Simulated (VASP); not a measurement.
# Bulk modulus and pressure derivative of fcc copper from an F–f plot of computed stresses

A compression law turns a measured volume into a pressure and tells how a metal stiffens under load. For copper we extract its two parameters, the bulk modulus $B_0$ and its pressure derivative $B'$, from pressures computed at six volumes. We then ask what pressure the law predicts at a seventh volume, kept out of the fit. The normalised-stress plot makes the law a straight line, so that departures from it can be seen.

## From the energy to a straight line

Let $V$ be the volume an atom and $V_0$ its value at zero pressure. The Eulerian strain, positive in compression, is

$$f=\tfrac12\left[(V_0/V)^{2/3}-1\right],\qquad \frac{df}{dV}=-\frac{(1+2f)^{5/2}}{3V_0}.$$

The energy of the static lattice is expanded in $f$. There is no linear term, because the pressure vanishes at $V_0$. The approximation is to stop after the third order:

$$E=E_0+Af^2(1+\xi f).$$

With $P=-(dE/df)(df/dV)$ this gives

$$P=\frac{2A}{3V_0}\,f(1+2f)^{5/2}\left(1+\tfrac32\xi f\right).$$

The constants follow from the bulk modulus. Since $V/V_0=(1+2f)^{-3/2}$,

$$B=-V\frac{dP}{dV}=\frac{1+2f}{3}\,\frac{dP}{df}.$$

At $f=0$ this is $B_0=2A/(9V_0)$, so $A=\tfrac92B_0V_0$. To the next order,

$$P=3B_0\left[f+\left(5+\tfrac32\xi\right)f^2\right],\qquad B=B_0\left[1+(12+3\xi)f\right].$$

The ratio of the slopes of $B$ and $P$ at $f=0$ is $B'=4+\xi$, hence $\xi=B'-4$ and

$$P=3B_0f(1+2f)^{5/2}\left[1+\tfrac32(B'-4)f\right].$$

Dividing out the known factor defines the normalised stress:

$$F=\frac{P}{3f(1+2f)^{5/2}}=B_0+\tfrac32B_0(B'-4)f.$$

The intercept is $B_0$. The line is level for $B'=4$ and rises for a larger $B'$.

## The volume of zero pressure

The starting structure came from the Crystallography Open Database. The pressures are one third of the trace of the computed stress.

| quantity | symbol | value | unit | origin |
| --- | --- | --- | --- | --- |
| volume an atom at the scale 0.98 | $V_{-}$ | 10.6686 | Å³ | computed [1] |
| pressure there (a third of the trace of the stress) | $P_{-}$ | 3.967 | GPa | computed [1] |
| volume an atom at the scale 1 | $V_{c}$ | 10.8863 | Å³ | computed [1] |
| pressure there (a third of the trace of the stress) | $P_{c}$ | −0.051 | GPa | computed [1] |
| volume an atom at the scale 1.02 | $V_{+}$ | 11.1041 | Å³ | computed [1] |
| pressure there (a third of the trace of the stress) | $P_{+}$ | −3.612 | GPa | computed [1] |
| volume an atom of the withheld run | $V^*$ | 11.3218 | Å³ | from the cell |

[1] Computed: VASP 6.6.1, plane waves and PAW, Kohn-Sham DFT, LDA.

The strain needs $V_0$ first. We put a parabola through the three middle runs, with slope $D_1$ and second derivative $D_2$ at the central one:

$$D_1=\frac{P_+-P_-}{V_+-V_-}=\frac{-3.612-3.967}{11.1041-10.6686}=-17.40\ \text{GPa/Å}^3$$

$$D_2=\frac{2}{0.4355}\left[\frac{-3.612+0.051}{11.1041-10.8863}-\frac{-0.051-3.967}{10.8863-10.6686}\right]=9.67\ \text{GPa/Å}^6$$

The zero of the parabola lies close to $V_c$. The linear estimate of the shift is $-P_c/D_1$; putting it into the quadratic term gives

$$V_0=V_c-\frac{P_c}{D_1}-\frac{D_2(P_c/D_1)^2}{2D_1}.$$

Here $P_c/D_1=0.002931$ Å³, and

$$V_0=10.8863-0.002931+\frac{9.67\times(0.002931)^2}{2\times17.40}=10.8834\ \text{Å}^3.$$

## The line

Each volume now gives $f$, and each pressure gives $F$. For the smallest cell, with $f=0.02096$,

$$F=\frac{13.595}{3\times0.02096\times(1+2\times0.02096)^{5/2}}=195.1\ \text{GPa}.$$

The run at $V_c$ is left out of the line: its $P$ and $f$ both nearly vanish, and their ratio would mostly show the error of $V_0$. Five rows remain, with $F$ worked from the rounded strains as printed.

Runs in the fit, with the Eulerian strain and the normalised stress; u = 100f less its mean, w = F less its mean; the sums of the last two columns are S_xx and S_xy (computed: VASP 6.6.1, plane waves and PAW, Kohn-Sham DFT, LDA):

| V (Å³ an atom) | P (GPa) | 100f | F (GPa) | u | w | u² | u·w |
| --- | --- | --- | --- | --- | --- | --- | --- |
| 10.2332 | 13.595 | 2.096 | 195.1 | 1.7848 | 5.12 | 3.186 | 9.138 |
| 10.4509 | 8.484 | 1.370 | 192.9 | 1.0588 | 2.92 | 1.121 | 3.092 |
| 10.6686 | 3.967 | 0.669 | 191.2 | 0.3578 | 1.22 | 0.128 | 0.437 |
| 11.1041 | −3.612 | −0.665 | 187.2 | −0.9762 | −2.78 | 0.953 | 2.714 |
| 11.5395 | −9.555 | −1.914 | 183.5 | −2.2252 | −6.48 | 4.952 | 14.419 |
| sum |  | 1.556 | 949.9 |  |  | 10.340 | 29.800 |
| mean |  | 0.3112 | 189.98 |  |  |  |  |

Write $X=100f$ and $Y=F$. Least squares puts the line through the point of the means, with slope

$$b=\frac{S_{xy}}{S_{xx}}=\frac{29.800}{10.340}=2.88\ \text{GPa}$$

for each unit of $100f$. The intercept is the bulk modulus:

$$B_0=\bar Y-b\bar X=189.98-2.88\times0.3112=189.08\ \text{GPa}.$$

Since $dF/df=100b$,

$$B'=4+\frac{2}{3B_0}\frac{dF}{df}=4+\frac{2\times100\times2.88}{3\times189.08}=5.02.$$

Residuals of the line, F less (intercept + slope × 100f) (arithmetic):

| 100f | F | line | residual |
| --- | --- | --- | --- |
| 2.096 | 195.1 | 195.12 | −0.02 |
| 1.370 | 192.9 | 193.03 | −0.13 |
| 0.669 | 191.2 | 191.01 | 0.19 |
| −0.665 | 187.2 | 187.16 | 0.04 |
| −1.914 | 183.5 | 183.57 | −0.07 |

The scatter is the root of the sum of squared residuals over $n-2=3$:

$$s=\sqrt{\frac{0.02^2+0.13^2+0.19^2+0.04^2+0.07^2}{3}}=0.14\ \text{GPa}.$$

Half a unit in the last digit of $100f$ already moves $F$ by about 0.1 GPa in the two rows nearest $V_0$. The residuals therefore give no firm sign of a fourth-order term.

## Prediction at the withheld volume

At $V^*=11.3218$ Å³,

$$100f^*=\frac{100}{2}\left[\left(\frac{10.8834}{11.3218}\right)^{2/3}-1\right]=-1.299,$$

and the factor that turns $F$ back into a pressure is

$$c^*=3f^*(1+2f^*)^{5/2}=3\times(-0.01299)\times(1-2\times0.01299)^{5/2}=-0.03649.$$

The line then predicts

$$P^*=c^*(B_0+100f^*\,b)=-0.03649\times(189.08-2.88\times1.299)=-6.763\ \text{GPa}.$$

With $B'$ fixed at 4 and the same intercept, the prediction is

$$P_2^*=-0.03649\times189.08=-6.900\ \text{GPa}.$$

A yardstick for the miss adds three squared errors in $F$: the scatter of a single point, $s^2$; that of the mean, $s^2/n$; and that of the slope, $s^2/S_{xx}$, times the squared distance from the mean strain. Thus

$$\sigma_{\rm pred}=0.14\sqrt{1+\frac15+\frac{(-1.299-0.3112)^2}{10.340}}=0.17\ \text{GPa},$$

$$\sigma_P=|c^*|\,\sigma_{\rm pred}=0.03649\times0.17=0.0062\ \text{GPa}.$$

The runs are deterministic, so this measures misfit and numerical noise and is not a probability.

| quantity | estimate | reference | unit | estimate less reference |
| --- | --- | --- | --- | --- |
| pressure at the withheld volume, third-order line | −6.763 | −6.766 (a) | GPa | +0.0030 (+0.0 %) |
| pressure there, second order (B' = 4) | −6.900 | −6.766 (a) | GPa | −0.13 (−2.0 %) |
| bulk modulus, against a third-order fit to the total energies of all seven volumes | 189.08 | 185.2 (b) | GPa | +3.9 (+2.1 %) |
| pressure derivative, against that fit | 5.02 | 5.10 (b) | – | −0.080 (−1.6 %) |
| volume of zero pressure, against the minimum of that fit | 10.8834 | 10.934 (b) | Å³ | −0.051 (−0.5 %) |
| bulk modulus, against measurement (bulk modulus B, quoted experimental value) | 189.08 | 142 (c) | GPa | +47.1 (+33 %) |

(a) Full calculation of the withheld volume, by VASP 6.6.1, plane waves and PAW, Kohn-Sham DFT, LDA.

(b) Full calculation: VASP 6.6.1, plane waves and PAW, Birch-Murnaghan fit, LDA.

(c) Measured: "Atomic Scale Surface Segregation in Copper-Gold Nanoparticles" (2023, arXiv:2302.10659); pure element, literature value; literature value used to fit the potential; measurement temperature not stated.

## What the comparison shows

The third-order prediction agrees with the withheld run within $\sigma_P$. The level line gives a tension 2.0 % too strong, so the slope is needed even at this modest strain. The test is an interpolation, however, and says nothing about compressions well beyond the fitted range, where higher orders enter.

Nor can it reveal an error common to all the stresses. The energies of the same runs have their minimum at a volume 0.051 Å³ larger than the zero of the stress, which corresponds to a pressure offset of roughly 0.9 GPa. This also accounts for the difference in $B_0$. From $dB=B'\,dP$ and $dP=-B\,dV/V$,

$$\frac{dB}{B}=-B'\frac{dV}{V},$$

so a volume smaller by 0.5 % means a modulus larger by about 2.5 %, against the 2.1 % found. The two fits describe nearly the same stiffness, quoted at different volumes. The difference in $B'$ is small for a third derivative of the energy, and we assign it no separate cause.

The sign of the volume offset points to the finite basis. The stress is evaluated for a fixed set of plane waves, which becomes a poorer basis as the cell expands. This adds a spurious rise of energy with volume, makes the pressure too low and moves its zero to a smaller cell. Smearing could also contribute, since the stress belongs to the free energy while the reference fit uses energies extrapolated to zero smearing. The full calculations show, however, that smearing supplies only about 1 % of the offset and the finite basis nearly all of it.

The energy minimum must not be used as $V_0$ in this plot. It would shift every $f$ by about 0.0016, a quarter of the strain in the rows nearest $V_0$, with opposite effects on $F$ on the two sides. The line would become a hyperbola.

Against the measured modulus the computed one is 33 % too high. The reference is a literature value quoted for fitting an interatomic potential, without a temperature, but that uncertainty is far too small to matter here. The main cause, argued from the relation above, is the overbinding of LDA: it typically makes the cells of such metals several percent too small, and each percent by which the volume is too small raises $B$ by about 5 %. Zero-point motion and heat, absent from the static lattice, soften the real crystal by a further few percent.

## The next calculation

The first step is to repeat the runs with a higher plane-wave cutoff. As the finite basis shrinks the stress-derived cell, $V_0$ should then rise towards the energy minimum and $B_0$ should fall by about 2 %. To approach the measurement, a gradient-corrected functional should follow; it would enlarge the cell and lower $B_0$ much further.

Measured cost of this study's runs, whether or not they are used above (VASP, LDA, Cu, 1 atom, cutoff 400 eV), all on 2 MPI ranks of AMD EPYC 7R43 (Zen 3), shared host:

| run | k-mesh | runs | wall time |
| --- | --- | --- | --- |
| cell relaxation | 13×13×13 | 2 | 7 to 17 s each |
| SCF | 13×13×13 | 7 | 4.6 to 8 s each |
| SCF and bands | 13×13×13 | 1 | 12 s |
| SCF and DOS | 19×19×19 | 1 | 25 s |
| SCF and optical response | 19×19×19 | 1 | 13 s |
| SCF | 16×16×16 | 1 | 7.2 s |
